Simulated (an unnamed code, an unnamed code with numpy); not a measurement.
# Strain and the band edges of SnO2 (Cassiterite)

Wanted: volume and shear deformation potentials of SnO2 (Cassiterite), with elastic constants from the same runs. The cell was relaxed beforehand at this level; its volume lies 2.1 % over that of the starting entry.

Program: the unnamed code. Level of theory: DFT PBEsol, scalar-relativistic, plane waves, PAW; PAW set soft_1. Results are calculated unless marked as measured.

**Measured values to reproduce.**

“Experimental TDPAC and Theoretical DFT Study of Structural, Electronic, and Hyperfine Properties in (111In-->) 111Cd-Doped SnO2 Semiconductor: Ab Initio Modeling of the Electron-Capture-Decay After-Effects Phenomenon” (2018, arxiv:1804.02786) quotes from earlier work for SnO2, rutile (undoped SnO2, earlier work): lattice constant a (a = b) 4.7374 ± 0.0001 Å [Literature value quoted as input for the supercell; measurement temperature not stated]; lattice constant c 3.1864 ± 0.0001 Å [Literature value quoted as input for the supercell; measurement temperature not stated].

“Study on the Photocatalytic Properties of Flower-Shaped SnO2” (2022, pmc:9565917) quotes from earlier work for SnO2, rutile (bulk crystal): band gap (experimental gap quoted from earlier work) 3.6 eV [literature value quoted in passing in the paper's theory part; sample, method and …].

This is a report of a sequence of runs, with most program output left out.

### Step 1. The structure

It takes space group P4_2/mnm (No. 136, tetragonal). The conventional cell has a = 4.769 Å, b = 4.769 Å, c = 3.211 Å, α = 90.00°, β = 90.00°, γ = 90.00°. Nearest to Sn lie 6 O at 2.07 Å. Nearest to O lie 3 Sn at 2.07 Å. Farther neighbours and most contacts between anions are not listed.

### Step 2. Tight relaxation

The runs that follow take small differences, which need a base closer to rest than an ordinary relaxation gives.

input.yaml

```yaml
crystal:
  lattice:
    - [4.7687023454, 0.0, 0.0]
    - [0.0, 4.7687023454, 0.0]
    - [0.0, 0.0, 3.2112763929]
  atoms:
    - { symbol: Sn, position: [0.0, 0.0, 0.0] }
    - { symbol: Sn, position: [0.5, 0.5, 0.5] }
    - { symbol: O, position: [0.3062982697, 0.3062982697, 0.0] }
    - { symbol: O, position: [0.1937017303, 0.8062982697, 0.5] }
    - { symbol: O, position: [0.6937017303, 0.6937017303, 0.0] }
    - { symbol: O, position: [0.8062982697, 0.1937017303, 0.5] }
kpoints:
  mp_grid: { grid: [6, 6, 8] }
hamiltonian:
  xc: pbesol
  pseudopotentials: { kind: paw, paw: { folder: soft_1 }, xc_functional: pbe }
scf:
  occupations: { method: fixed }
output:
  forces: true
  stress: true
  eigenvalues: true
basis:
  ecutwfc: 600.0
relax:
  adjacent_minimum: "off"
  f_tol: 0.001
  max_steps: 60
  cell: { stress_tol: 0.01 }
```

The run is started by

```sh
> dft run input.yaml --threads 4 --pin off --max-ram 16384MiB --backend cpu --events-out ev --progress --plain --runs-dir out
```

The job ended after 6.3 s (4 threads of Arm Neoverse V1, shared host; peak memory 0.5 GiB).

Little changed from the start: no atom moved by 0.005 Å and no cell edge by 0.1 %.

This step gave:

```yaml
free_energy: -14143.2521 eV
pressure: -3.03e-4 GPa
energy_per_atom: -2357.2087 eV
volume_per_atom: 12.17 Å³/atom
vbm_k: 0, 0, 0
cbm_k: 0, 0, 0
gap_on_the_ground_state_mesh: 0.9249 eV
direct_gap_on_the_ground_state_mesh: 0.9249 eV
```

### Step 3. Curvature at the band edges

The curvature is taken from levels at small steps around each extremum, in 13 directions and at two step lengths.

input.yaml, the sections that differ from step 2:

```yaml
scf:
  occupations: { method: gaussian, width: 0.01 }
  n_extra_bands: 12
output:
  eigenvalues: true
  eigenstates:
    kpoints:
      - [0.0, 0.0, 0.0]
      - [0.0060717, 0.0, 0.0]
      - [0.0, 0.0060717, 0.0]
      - [0.0, 0.0, 0.004088724]
      - [0.004293341, 0.004293341, 0.0]
      - [0.004293341, -0.004293341, 0.0]
      - [0.004293341, 0.0, 0.002891165]
      - [0.004293341, 0.0, -0.002891165]
      [... 98 more points cut here ...]
checkpoint:
  read: start.run
  write: ck
  compress: false
  write_wavefunctions: false
  write_every: 100000
# crystal, kpoints, hamiltonian, basis: as in step 2
# relax: removed
```

It took 7.2 s on 4 threads; peak memory 0.5 GiB.

Numbers from this step:

* gap: 0.9249 eV
* least direct gap at the extrema: 0.9249 eV

Principal masses from central differences at 0.008 and 0.03 1/Å; none where several bands meet, where no mass tensor could be fitted or where the gap at the point is too small for a parabola. Band extrema:

```csv
band,point,k1,k2,k3,valleys in the zone,degeneracy,E - E_VBM (eV),direct gap there (eV),m1 (m_e),m2 (m_e),m3 (m_e),DOS mass of one valley (m_e),conductivity mass (m_e),non-parabolicity (1/eV)
conduction,Γ,0,0,0,1,1,0.9249,0.9249,0.168,0.186,0.186,0.18,0.18,-
valence,Γ,0,0,0,1,1,0,0.9249,1.26,1.26,1.75,1.41,1.39,-
```

The refined gap is 0.925 eV, within a few meV of the value on the ground-state mesh.

### Step 4. Strained cell: uniform, +0.5 %

Uniform scaling of the cell gives the volume potentials and the stiffness against it.

The cell differs from the one that the last finished run ended in (a 4.769 → 4.793 Å, b 4.769 → 4.793 Å, c 3.211 → 3.227 Å).

input.yaml

```yaml
crystal:
  lattice:
    - [4.7925458571, 0.0, 0.0]
    - [0.0, 4.7925458571, 0.0]
    - [0.0, 0.0, 3.2273327749]
  atoms:
    - { symbol: Sn, position: [0.0, 0.0, 0.0] }
    - { symbol: Sn, position: [0.5, 0.5, 0.5] }
    - { symbol: O, position: [0.3062982697, 0.3062982697, 0.0] }
    - { symbol: O, position: [0.1937017303, 0.8062982697, 0.5] }
    - { symbol: O, position: [0.6937017303, 0.6937017303, 0.0] }
    - { symbol: O, position: [0.8062982697, 0.1937017303, 0.5] }
kpoints:
  mp_grid: { grid: [4, 4, 6] }
hamiltonian:
  xc: pbesol
  pseudopotentials: { kind: paw, paw: { folder: soft_1 }, xc_functional: pbe }
scf:
  occupations: { method: gaussian, width: 0.01 }
  n_extra_bands: 8
output:
  forces: true
  stress: true
  eigenvalues: true
  eigenstates: { kpoints: [[0.0, 0.0, 0.0], [0.0, 0.0, 0.0]] }
  write_potential: true
  volumetric_format: npy
basis:
  ecutwfc: 600.0
relax:
  adjacent_minimum: "off"
  f_tol: 0.002
  max_steps: 30
```

Elapsed: 5.5 s, on 4 threads; peak memory 0.46 GiB.

No atom moved by 0.005 Å in the relaxation.

A gap read on the k-mesh alone can miss the band edges.

From the run's Fermi level; bands 1 to 26 are filled. Levels at the listed points:

```csv
k1,k2,k3,band 24 (eV),band 25 (eV),band 26 (eV),band 27 (eV),band 28 (eV),band 29 (eV)
0,0,0,-1.14,-1.14,-0.3829,0.3829,5.335,5.6
0,0,0,-1.14,-1.14,-0.3829,0.3829,5.335,5.6
```

The pressure is -2.83 GPa.

### Step 5. Strained cell: uniform, -0.5 %

The opposite sign, so that central differences cancel the even orders.

The cell differs from the one that the last finished run ended in (a 4.793 → 4.745 Å, b 4.793 → 4.745 Å, c 3.227 → 3.195 Å).

input.yaml: that of step 4 with these lines changed.

```diff
@@ -2,5 +2,5 @@
   lattice:
-    - [4.7925458571, 0.0, 0.0]
-    - [0.0, 4.7925458571, 0.0]
-    - [0.0, 0.0, 3.2273327749]
+    - [4.7448588337, 0.0, 0.0]
+    - [0.0, 4.7448588337, 0.0]
+    - [0.0, 0.0, 3.1952200109]
   atoms:
```

It took 4.6 s on 4 threads; peak memory 0.45 GiB.

No atom moved by 0.005 Å in the relaxation.

From the run's Fermi level; bands 1 to 26 are filled. Levels at the listed points:

```csv
k1,k2,k3,band 24 (eV),band 25 (eV),band 26 (eV),band 27 (eV),band 28 (eV),band 29 (eV)
0,0,0,-1.329,-1.329,-0.544,0.544,5.473,5.594
0,0,0,-1.329,-1.329,-0.544,0.544,5.473,5.594
```

The pressure is 3.02 GPa.

### Step 6. Strained cell: along x, +0.5 %

A stretch along x gives the potentials and stresses for that axis.

The cell differs from the one that the last finished run ended in (a 4.745 → 4.793 Å, b 4.745 → 4.769 Å, c 3.195 → 3.211 Å).

input.yaml: that of step 5 with these lines changed.

```diff
@@ -2,5 +2,5 @@
   lattice:
-    - [4.7448588337, 0.0, 0.0]
-    - [0.0, 4.7448588337, 0.0]
-    - [0.0, 0.0, 3.1952200109]
+    - [4.7925458571, 0.0, 0.0]
+    - [0.0, 4.7687023454, 0.0]
+    - [0.0, 0.0, 3.2112763929]
   atoms:
```

It took 6.6 s on 4 threads; peak memory 0.48 GiB.

Hardly anything moved in the relaxation; the energy changed by under 0.2 meV an atom.

From the run's Fermi level; bands 1 to 26 are filled. Levels at the listed points:

```csv
k1,k2,k3,band 24 (eV),band 25 (eV),band 26 (eV),band 27 (eV),band 28 (eV),band 29 (eV)
0,0,0,-1.22,-1.198,-0.4396,0.4396,5.401,5.597
0,0,0,-1.22,-1.198,-0.4396,0.4396,5.401,5.597
```

### Step 7. Strained cell: along x, -0.5 %

The same strain reversed: the difference of the two runs gives the linear term.

The cell differs from the one that the last finished run ended in (a 4.793 → 4.745 Å).

input.yaml: that of step 6 with these lines changed.

```diff
@@ -2,3 +2,3 @@
   lattice:
-    - [4.7925458571, 0.0, 0.0]
+    - [4.7448588337, 0.0, 0.0]
     - [0.0, 4.7687023454, 0.0]
```

Run time: 6.7 s. Hardware: 4 threads; peak memory 0.48 GiB.

Hardly anything moved in the relaxation; the energy changed by under 0.2 meV an atom.

From the run's Fermi level; bands 1 to 26 are filled. Levels at the listed points:

```csv
k1,k2,k3,band 24 (eV),band 25 (eV),band 26 (eV),band 27 (eV),band 28 (eV),band 29 (eV)
0,0,0,-1.268,-1.246,-0.4857,0.4857,5.407,5.569
0,0,0,-1.268,-1.246,-0.4857,0.4857,5.407,5.569
```

### Step 8. Strained cell: along z, +0.5 %

A stretch along z gives the potentials and stresses for that axis.

The cell differs from the one that the last finished run ended in (a 4.745 → 4.769 Å, c 3.211 → 3.227 Å).

input.yaml: that of step 7 with these lines changed.

```diff
@@ -2,5 +2,5 @@
   lattice:
-    - [4.7448588337, 0.0, 0.0]
+    - [4.7687023454, 0.0, 0.0]
     - [0.0, 4.7687023454, 0.0]
-    - [0.0, 0.0, 3.2112763929]
+    - [0.0, 0.0, 3.2273327749]
   atoms:
```

The job ended after 4.5 s (4 threads; peak memory 0.46 GiB; 17 s of CPU time).

From the run's Fermi level; bands 1 to 26 are filled. Levels at the listed points:

```csv
k1,k2,k3,band 24 (eV),band 25 (eV),band 26 (eV),band 27 (eV),band 28 (eV),band 29 (eV)
0,0,0,-1.187,-1.187,-0.4279,0.4279,5.342,5.574
0,0,0,-1.187,-1.187,-0.4279,0.4279,5.342,5.574
```

### Step 9. Strained cell: along z, -0.5 %

The cell differs from the one that the last finished run ended in (c 3.227 → 3.195 Å).

input.yaml: that of step 8 with these lines changed.

```diff
@@ -4,3 +4,3 @@
     - [0.0, 4.7687023454, 0.0]
-    - [0.0, 0.0, 3.2273327749]
+    - [0.0, 0.0, 3.1952200109]
   atoms:
```

It took 4.6 s on 4 threads; peak memory 0.46 GiB; 17 s of CPU time.

From the run's Fermi level; bands 1 to 26 are filled. Levels at the listed points:

```csv
k1,k2,k3,band 24 (eV),band 25 (eV),band 26 (eV),band 27 (eV),band 28 (eV),band 29 (eV)
0,0,0,-1.279,-1.279,-0.4965,0.4965,5.469,5.622
0,0,0,-1.279,-1.279,-0.4965,0.4965,5.469,5.622
```

### Step 10. Deformation potentials

Levels of different cells share no zero. Differences between bands need none; single edges are taken against the potential at the nuclei.

This step: DFT PBEsol, scalar-relativistic, plane waves, PAW; PAW set soft_1 (unnamed code with numpy post-processing).

Numbers from this step:

```
modulus for uniform scaling (Voigt)     : 195.2 GPa
conduction volume potential             : -8.875 eV, from the electrostatic potential at the nuclei
valence volume potential                : 1.864 eV, from the electrostatic potential at the nuclei
longitudinal constants                  : 229.2, 229.2, 404.2 GPa, along x, y and z of the run's Cartesian frame, ions relaxed
effective acoustic potentials           : 9.99, 1.8 eV, electrons and holes, as the scattering model takes them: the volume part, with a shear part where a uniaxial potential or b and d were obtained; below cubic symmetry the r.m.s. over the strain directions that were run, each counted once
bulk modulus                            : 186.4 GPa
volume deformation potential of the gap : -10.74 eV, dE_gap/dlnV
pressure coefficient of the gap         : 53.6 meV/GPa
```

Central differences at +-0.005; hydro per unit volume strain; mean over a degenerate set; potential at the nuclei: smooth potential under a Gaussian of 0.2 Å, mean over atoms; neither reference gives absolute potentials. Deformation, by row:

```csv
strain,band,point,kx (Å⁻¹),ky (Å⁻¹),kz (Å⁻¹),"dE/d(strain), from the electrostatic potential at the nuclei (eV)",the same from the deepest semicore band (eV),lowest branch less the mean (eV),highest branch less the mean (eV)
hydro,conduction,Γ,0,0,0,-8.875,-,-,-
hydro,valence,Γ,0,0,0,1.864,-,-,-
xx,conduction,Γ,0,0,0,-7.213,-,-,-
xx,valence,Γ,0,0,0,1.998,-,-,-
zz,conduction,Γ,0,0,0,-12.15,-,-,-
zz,valence,Γ,0,0,0,1.584,-,-,-
```

One per cent more volume, by uniform scaling, moves the gap of 0.92 eV by -107 meV.

### Step 11. Results

* modulus for uniform scaling (Voigt): 195.2 GPa
* conduction volume potential: -8.875 eV, from the electrostatic potential at the nuclei
* valence volume potential: 1.864 eV, from the electrostatic potential at the nuclei
* longitudinal constants: 229.2, 229.2, 404.2 GPa, along x, y and z of the run's Cartesian frame, ions relaxed
* effective acoustic potentials: 9.99, 1.8 eV, electrons and holes, as the scattering model takes them: the volume part, with a shear part where a uniaxial potential or b and d were obtained; below cubic symmetry the r.m.s. over the strain directions that were run, each counted once
* bulk modulus: 186.4 GPa
* volume deformation potential of the gap: -10.74 eV, dE_gap/dlnV
* pressure coefficient of the gap: 53.6 meV/GPa

**Reading.** The gap changes by -10.74 eV per unit of uniform volume strain, and by 54 meV per GPa of hydrostatic pressure. Uniform shrinking of the cell opens the gap. Differences between bands need no reference. Shifts of a single edge depend on the reference, and the one used here is not absolute. Spin–orbit coupling is left out, which can shift and split bands of the heavier elements. The PAW files were made for PBE, whichever functional acts on the valence electrons. Below cubic symmetry pressure strains the axes unequally, so the pressure coefficient is built from the potentials along the axes and differs from −a/B.

Computed beside measured:

| quantity | measured | PBEsol |
| --- | --- | --- |
| lattice constant a (Å) | 4.7374 | 4.769 (+0.7 %) |
| lattice constant c (Å) | 3.1864 | 3.211 (+0.8 %) |
| band gap (least gap) (eV) | 3.6 | 0.92 (-2.68 eV) |

Measured values from arxiv:1804.02786 (2018) and pmc:9565917 (2022).

How well it matches: The lattice constant a is off by +0.7 %: good agreement. The lattice constant c is off by +0.8 %: good agreement. The band gap is off by -2.68 eV. Local and semilocal functionals usually give gaps below the measured ones. Spin-orbit coupling, left out here, can change the gap with such heavy elements. Zero-point and thermal motion shift the measured gap. The grades are ours: good and fair within 0.7 and 1.5 % for the lattice constant a and 0.8 and 2 % for the lattice constant c. For lattice constants the calculation has a static lattice, without zero-point motion or thermal expansion. As a rule both would widen the computed cell, so the excess over experiment is if anything larger than shown.

[Launcher and loader lines and one remark on files are left out of these logs.]

[Logs are printed without paths, hosts, clocks, repeated set-up lines and the standing remarks that a program may print on its own settings, such as how far it seeks lower states.]

[Hosts, paths, dates, database ids (printed as entryN), source tags and the programs' standing remarks are cut or masked in the printed files.]
